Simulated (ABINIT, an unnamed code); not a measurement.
# MgH2O2 (C2): bands and cutoff in G0W0 with ABINIT

Wanted: a converged G0W0 gap of MgH2O2 (C2), or an estimate of the limit.

Program: ABINIT 10.8.3. Level of theory: LDA and many-body steps on it, plane waves. Results are calculated unless marked as measured.

### 1. The structure

It takes space group C2 (No. 5, monoclinic). Conventional cell: a = 5.515 Å, b = 3.170 Å, c = 4.890 Å, α = 90.00°, β = 94.95°, γ = 90.00°. Nearest to Mg lie 6 O at 2.10 to 2.13 Å. Nearest to H lie 1 O at 0.97 Å. O has 1 H at 0.97 Å and 3 Mg at 2.10 to 2.13 Å nearest. Farther neighbours and most contacts between anions are not listed.

The cell and positions are those that the Materials Project relaxed with its own functionals (PBE, PBE+U or r2SCAN), kept fixed.

### 2. Empty states on the mesh, 4×4×2 mesh, 147 bands

This step: ABINIT 10.8.3; DFT, LDA, plane waves, norm-conserving pseudopotentials.

The sums over transitions need many empty states on a uniform mesh; this step solves for them.

run.abi reads:

```
acell 3*1.0 Angstrom
rprim 
  2.757685000000 -1.585117000000 0.000000000000
  2.757685000000 1.585117000000 0.000000000000
  -0.421957000000 0.000000000000 4.872083000000
ntypat 3
znucl 12 1 8
natom 5
typat 1 2 2 3 3
xred 
  0.969525000000 0.030475000000 -0.000000000000
  0.192992000000 0.412424000000 0.592471000000
  0.587576000000 0.807008000000 0.407529000000
  0.283862000000 0.341340000000 0.784642000000
  0.658660000000 0.716138000000 0.215358000000
pp_dirpath "pseudos"
pseudos "Mg.upf, H.upf, O.upf"
ecut 38
ngkpt 4 4 2
nshiftk 1
shiftk 0 0 0
kptopt 1
chksymbreak 0
irdden 1
istwfk *1
nband 147
prtvol 0
optdriver 6
gwr_task "HDIAGO"
paral_kgb 0
occopt 1
indata_prefix "in"
outdata_prefix "out"
tmpdata_prefix "tmp"
```

On the command line:

```
> OMP_NUM_THREADS=1 mpirun -n 4 abinit run.abi > log
```

The program printed:

```text
.Version 10.8.3 of ABINIT. v10.8.2 released Aug 2026.

 Symmetries : space group C2 (#  5); Bravais mC (1-face-center monocl.)
[... echo of the input left out ...]
== DATASET  1 ==================================================================
-   mpi_nproc: 4, omp_nthreads: 1 (-1 if OMP is not activated)

--- !DatasetInfo
iteration_state: {dtset: 1, }
dimensions: {natom: 5, nkpt: 14, mband: 147, nsppol: 1, nspinor: 1, nspden: 1, mpw: 3246, }
cutoff_energies: {ecut:  38.0, pawecutdg:  -1.0, }
[...]
Direct band gap semiconductor
 Fundamental gap:     3.968 (eV)
   VBM:     0.279 (eV) at k: [ 0.0000E+00,  0.0000E+00,  0.0000E+00]
   CBM:     4.247 (eV) at k: [ 0.0000E+00,  0.0000E+00,  0.0000E+00]
 Direct gap:         3.968 (eV) at k: [ 0.0000E+00,  0.0000E+00,  0.0000E+00]

== END DATASET(S) ==============================================================
================================================================================

 -outvars: echo values of variables after computation  --------
           etotal      0.0000000000E+00
            nband         147
             nkpt          14
          spgroup           5
 [... the other variables as echoed above ...]

 Calculation completed.
```

The job ended after 82 s (4 MPI ranks of Arm Neoverse V2, shared host; peak memory 2.5 GiB).

This step gave:

- gap: 3.968 eV
- k of the valence top: 0, 0, 0
- k of the conduction bottom: 0, 0, 0
- least direct gap: 3.968 eV
- k points computed: 14
- lowest point of the top converged band, above the valence top: 112.6773 eV

On this mesh the gap is 3.968 eV.

The density comes from a self-consistent run that is not shown.

### 3. Screening, 4×4×2 mesh, 27 bands, screening to 76.2 eV

The RPA dielectric matrix is built and inverted for each q.

This step: RPA screening on LDA, plane waves, norm-conserving pseudopotentials.

Edit run.abi of step 2 so:

```diff
@@ -23,10 +23,11 @@
 chksymbreak 0
-irdden 1
 istwfk *1
-nband 147
-prtvol 0
-optdriver 6
-gwr_task "HDIAGO"
-paral_kgb 0
 occopt 1
+irdwfk 1
+optdriver 3
+nband 27
+ecuteps 2.8
+inclvkb 2
+awtr 1
+symchi 1
 indata_prefix "in"
```

The program printed:

```text
.Version 10.8.3 of ABINIT. v10.8.2 released Aug 2026.

 Symmetries : space group C2 (#  5); Bravais mC (1-face-center monocl.)
[... echo of the input left out ...]
== DATASET  1 ==================================================================
-   mpi_nproc: 4, omp_nthreads: 1 (-1 if OMP is not activated)

--- !DatasetInfo
iteration_state: {dtset: 1, }
dimensions: {natom: 5, nkpt: 14, mband: 27, nsppol: 1, nspinor: 1, nspden: 1, mpw: 3246, }
cutoff_energies: {ecut:  38.0, pawecutdg:  -1.0, }
electrons: {nelect:   2.40000000E+01, charge:   0.00000000E+00, occopt:   1.00000000E+00, tsmear:   1.00000000E-02, }

 SCREENING: Calculation of the susceptibility and dielectric matrices

 Based on a program developped by R.W. Godby, V. Olevano, G. Onida, and L. Reining.
 Incorporated in ABINIT by V. Olevano, G.-M. Rignanese, and M. Torrent.
.Using double precision arithmetic ; gwpc =  8

[... cell and pseudopotentials left out ...]
--------------------------------------------------------------------------------

 ==== K-mesh for the wavefunctions ====
 Number of points in the irreducible wedge :    14
[... list of points left out ...]
 Together with  2 symmetry operations and time-reversal symmetry
 yields    32 points in the full Brillouin Zone.

 ==== Q-mesh for the screening function ====
 Number of points in the irreducible wedge :    14
[... list of points left out ...]
 Together with  2 symmetry operations and time-reversal symmetry
 yields    32 points in the full Brillouin Zone.

 setmesh: FFT mesh size selected  =    24x   24x   36
          total number of points  =        20736

 vcoul_init : cutoff-mode = AUXILIARY_FUNCTION
 q-points for optical limit:   1
     1)      0.000010    0.000020    0.000030

- screening: taking advantage of time-reversal symmetry
- Maximum band index for partially occupied states nbvw = 12
- Remaining bands to be divided among processors   nbcw = 15
- Number of bands treated by each node ~3

 Number of electrons calculated from density =   24.0000; Expected =   24.0000
 average of density, n =  0.083496
 r_s =    1.4193
 omega_plasma =   27.8732 [eV]

 calculating chi0 at frequencies [eV] :
  1    0.000000E+00    0.000000E+00
  2    0.000000E+00    2.787325E+01

--------------------------------------------------------------------------------
  q-point number  1        q = ( 0.000000, 0.000000, 0.000000) [r.l.u.]
--------------------------------------------------------------------------------
[... chi0 elements left out ...]
 For q-point:  0.000010 0.000020 0.000030
  dielectric constant =   2.5867
  dielectric constant without local fields =   2.7345

  Average fulfillment of the sum rule on Im[epsilon] for q-point    1 :     23.40  [%]
[... wings left out ...]
  q-point number  2        q = ( 0.250000, 0.000000, 0.000000) [r.l.u.]
--------------------------------------------------------------------------------
[... chi0 elements left out ...]
  Average fulfillment of the sum rule on Im[epsilon] for q-point    2 :     31.88  [%]

 [... 12 further q-points ...]
```

Wall time 6.8 s (4 MPI ranks); peak memory 0.67 GiB.

Numbers from this step:

- ε∞ with local fields, on this mesh, along the program's q direction: 2.587
- the same without local fields: 2.735
- plasma frequency: 27.87 eV
- plane waves in the screening matrix: 61

Local fields lower ε∞ by 5 %. On a Γ-centred mesh this coarse the value itself is usually too large, while a short band sum pulls it down.

### 4. 27 bands, 76.2 eV

The self-energy is evaluated for the states that the input lists, and the levels follow from it, in one-shot runs by the linearised quasiparticle equation.

This step: G0W0 on LDA, plane waves, norm-conserving pseudopotentials.

Edit run.abi of step 3 so:

```diff
@@ -26,8 +26,15 @@
 irdwfk 1
-optdriver 3
+optdriver 4
 nband 27
+gwcalctyp 0
+ecutsigx 38
+symsigma 1
+nkptgw 1
+kptgw 
+  0.0000000000 0.0000000000 0.0000000000
+bdgw 
+  11 14
 ecuteps 2.8
-inclvkb 2
-awtr 1
-symchi 1
+irdscr 1
+ppmodel 1
 indata_prefix "in"
```

The program printed:

```text
.Version 10.8.3 of ABINIT. v10.8.2 released Aug 2026.

 Symmetries : space group C2 (#  5); Bravais mC (1-face-center monocl.)
[... echo of the input left out ...]
== DATASET  1 ==================================================================
-   mpi_nproc: 4, omp_nthreads: 1 (-1 if OMP is not activated)

--- !DatasetInfo
iteration_state: {dtset: 1, }
dimensions: {natom: 5, nkpt: 14, mband: 27, nsppol: 1, nspinor: 1, nspden: 1, mpw: 3246, }
cutoff_energies: {ecut:  38.0, pawecutdg:  -1.0, }
electrons: {nelect:   2.40000000E+01, charge:   0.00000000E+00, occopt:   1.00000000E+00, tsmear:   1.00000000E-02, }

 SIGMA: Calculation of the GW corrections

 Based on a program developped by R.W. Godby, V. Olevano, G. Onida, and L. Reining.
 Incorporated in ABINIT by V. Olevano, G.-M. Rignanese, and M. Torrent.
.Using double precision arithmetic ; gwpc =  8

[... cell and pseudopotentials left out ...]
--------------------------------------------------------------------------------

 ==== K-mesh for the wavefunctions ====
 Number of points in the irreducible wedge :    14
[... list of points left out ...]
 Together with  2 symmetry operations and time-reversal symmetry
 yields    32 points in the full Brillouin Zone.

 ==== Q-mesh for screening function ====
 Number of points in the irreducible wedge :    14
[... list of points left out ...]
 Together with  2 symmetry operations and time-reversal symmetry
 yields    32 points in the full Brillouin Zone.

 vcoul_init : cutoff-mode = AUXILIARY_FUNCTION
 q-points for optical limit:   1
     1)      0.000010    0.000020    0.000030
 setmesh: FFT mesh size selected  =    36x   36x   54
          total number of points  =        69984

 Number of electrons calculated from density =   24.0000; Expected =   24.0000
 average of density, n =  0.083496
 r_s =    1.4193
 omega_plasma =   27.8732 [eV]

 === KS Band Gaps ===
  >>>> For spin  1
   Minimum direct gap =   3.9678 [eV], located at k-point      :   0.0000  0.0000  0.0000
   Fundamental gap    =   3.9678 [eV], Top of valence bands at :   0.0000  0.0000  0.0000
                                       Bottom of conduction at :   0.0000  0.0000  0.0000
 SIGMA fundamental parameters:
 PLASMON POLE MODEL  1
 number of plane-waves for SigmaX                 3215
 number of plane-waves for SigmaC and W             61
 number of plane-waves for wavefunctions          3215
 number of bands                                    27
 number of independent spin polarizations            1
 number of spinorial components                      1
 number of k-points in IBZ                          14
 number of q-points in IBZ                          14
 number of symmetry operations                       2
 number of k-points in BZ                           32
 number of q-points in BZ                           32
 number of frequencies for dSigma/dE                 9
 frequency step for dSigma/dE [eV]                0.25
 number of omega for Sigma on real axis              0
 max omega for Sigma on real axis  [eV]           0.00
 zcut for avoiding poles [eV]                     0.10

 EPSILON^-1 parameters (SCR file):
 dimension of the eps^-1 matrix on file             61
 dimension of the eps^-1 matrix used                61
 number of plane-waves for wavefunctions          3215
 number of bands                                    27
 number of q-points in IBZ                          14
 number of frequencies                               2
 number of real frequencies                          1
 number of imag frequencies                          1

 matrix elements of self-energy operator (all in [eV])

 Perturbative Calculation

--- !SelfEnergy_ee
iteration_state: {dtset: 1, }
kpoint     : [   0.000,    0.000,    0.000, ]
spin       : 1
KS_gap     :    3.968
QP_gap     :    6.998
Delta_QP_KS:    3.030
data: !SigmaeeData |
     Band     E0 <VxcDFT>   SigX SigC(E0)      Z dSigC/dE  Sig(E)    E-E0       E
       11   0.244 -19.618 -25.623   4.607   0.806  -0.240 -20.745  -1.127  -0.883
       12   0.279 -19.664 -25.588   4.561   0.807  -0.240 -20.764  -1.100  -0.821
       13   4.247 -11.595  -6.750  -2.615   0.866  -0.155  -9.665   1.930   6.177
       14   8.714  -9.711  -4.378  -2.782   0.873  -0.145  -7.483   2.228  10.942

== END DATASET(S) ==============================================================
================================================================================

 -outvars: echo values of variables after computation  --------
           etotal      0.0000000000E+00
            nband          27
             nkpt          14
          spgroup           5
 [... the other variables as echoed above ...]

 Calculation completed.
```

The job ended after 2.4 s (4 MPI ranks; peak memory 0.14 GiB).

Numbers from this step:

```
G0W0 gap on the points computed              : 6.998 eV
starting gap on the mesh                     : 3.968 eV
k of the valence top                         : 0, 0, 0
k of the conduction bottom                   : 0, 0, 0
Z at the valence top                         : 0.807
Z at the conduction bottom                   : 0.866
least direct G0W0 gap on the computed points : 6.998 eV
```

The gap on the mesh goes from 3.97 eV to 7.00 eV, a correction of +3.03 eV.

### 5. Screening, 4×4×2 mesh, 63 bands, screening to 141.5 eV

This step: RPA screening on LDA, plane waves, norm-conserving pseudopotentials.

Edit run.abi of step 4 so:

```diff
@@ -26,15 +26,8 @@
 irdwfk 1
-optdriver 4
-nband 27
-gwcalctyp 0
-ecutsigx 38
-symsigma 1
-nkptgw 1
-kptgw 
-  0.0000000000 0.0000000000 0.0000000000
-bdgw 
-  11 14
-ecuteps 2.8
-irdscr 1
-ppmodel 1
+optdriver 3
+nband 63
+ecuteps 5.2
+inclvkb 2
+awtr 1
+symchi 1
 indata_prefix "in"
```

The program printed:

```text
.Version 10.8.3 of ABINIT. v10.8.2 released Aug 2026.

 Symmetries : space group C2 (#  5); Bravais mC (1-face-center monocl.)
[... echo of the input left out ...]
== DATASET  1 ==================================================================
-   mpi_nproc: 4, omp_nthreads: 1 (-1 if OMP is not activated)

--- !DatasetInfo
iteration_state: {dtset: 1, }
dimensions: {natom: 5, nkpt: 14, mband: 63, nsppol: 1, nspinor: 1, nspden: 1, mpw: 3246, }
cutoff_energies: {ecut:  38.0, pawecutdg:  -1.0, }
electrons: {nelect:   2.40000000E+01, charge:   0.00000000E+00, occopt:   1.00000000E+00, tsmear:   1.00000000E-02, }

 SCREENING: Calculation of the susceptibility and dielectric matrices

 Based on a program developped by R.W. Godby, V. Olevano, G. Onida, and L. Reining.
 Incorporated in ABINIT by V. Olevano, G.-M. Rignanese, and M. Torrent.
.Using double precision arithmetic ; gwpc =  8

[... cell and pseudopotentials left out ...]
--------------------------------------------------------------------------------

 ==== K-mesh for the wavefunctions ====
 Number of points in the irreducible wedge :    14
[... list of points left out ...]
 Together with  2 symmetry operations and time-reversal symmetry
 yields    32 points in the full Brillouin Zone.

 ==== Q-mesh for the screening function ====
 Number of points in the irreducible wedge :    14
[... list of points left out ...]
 Together with  2 symmetry operations and time-reversal symmetry
 yields    32 points in the full Brillouin Zone.

 setmesh: FFT mesh size selected  =    24x   24x   36
          total number of points  =        20736

 vcoul_init : cutoff-mode = AUXILIARY_FUNCTION
 q-points for optical limit:   1
     1)      0.000010    0.000020    0.000030

- screening: taking advantage of time-reversal symmetry
- Maximum band index for partially occupied states nbvw = 12
- Remaining bands to be divided among processors   nbcw = 51
- Number of bands treated by each node ~12

 Number of electrons calculated from density =   24.0000; Expected =   24.0000
 average of density, n =  0.083496
 r_s =    1.4193
 omega_plasma =   27.8732 [eV]

 calculating chi0 at frequencies [eV] :
  1    0.000000E+00    0.000000E+00
  2    0.000000E+00    2.787325E+01

--------------------------------------------------------------------------------
  q-point number  1        q = ( 0.000000, 0.000000, 0.000000) [r.l.u.]
--------------------------------------------------------------------------------
[... chi0 elements left out ...]
 For q-point:  0.000010 0.000020 0.000030
  dielectric constant =   2.5999
  dielectric constant without local fields =   2.8189

  Average fulfillment of the sum rule on Im[epsilon] for q-point    1 :     48.24  [%]
[... wings left out ...]
  q-point number  2        q = ( 0.250000, 0.000000, 0.000000) [r.l.u.]
--------------------------------------------------------------------------------
[... chi0 elements left out ...]
  Average fulfillment of the sum rule on Im[epsilon] for q-point    2 :     57.49  [%]

 [... 12 further q-points ...]
```

It took 19 s on 4 MPI ranks; peak memory 0.85 GiB; 74 s of CPU time.

Numbers from this step:

```yaml
eps_infinity_with_local_fields_on_this_mesh_along_the_program_s_q_direction: 2.600
the_same_without_local_fields: 2.819
plasma_frequency: 27.87 eV
plane_waves_in_the_screening_matrix: 157
```

[end of part 1 of 2]

[Paths, hosts, dates, memory and timing lines, banners, echoed tables and standing remarks are left out of the program output.]

[Logs are printed without paths, hosts, clocks, repeated set-up lines and the standing remarks that a program may print on its own settings, such as how far it seeks lower states.]

[Runs of the session that timed out or met a known fault of the program may be left out.]

[Hosts, paths, dates, database ids (printed as entryN), source tags and the programs' standing remarks are cut or masked in the printed files.]

[G0W0 gaps are taken among the corrected bands and points alone; a level outside them can change the order at an edge.]

[Where the unnamed code stands beside ABINIT at settings called matched, ABINIT's density can come from a denser mesh and the files from another edition; pairs whose starting gaps differed by over 0.03 eV were left out, so agreement reads better than it is.]
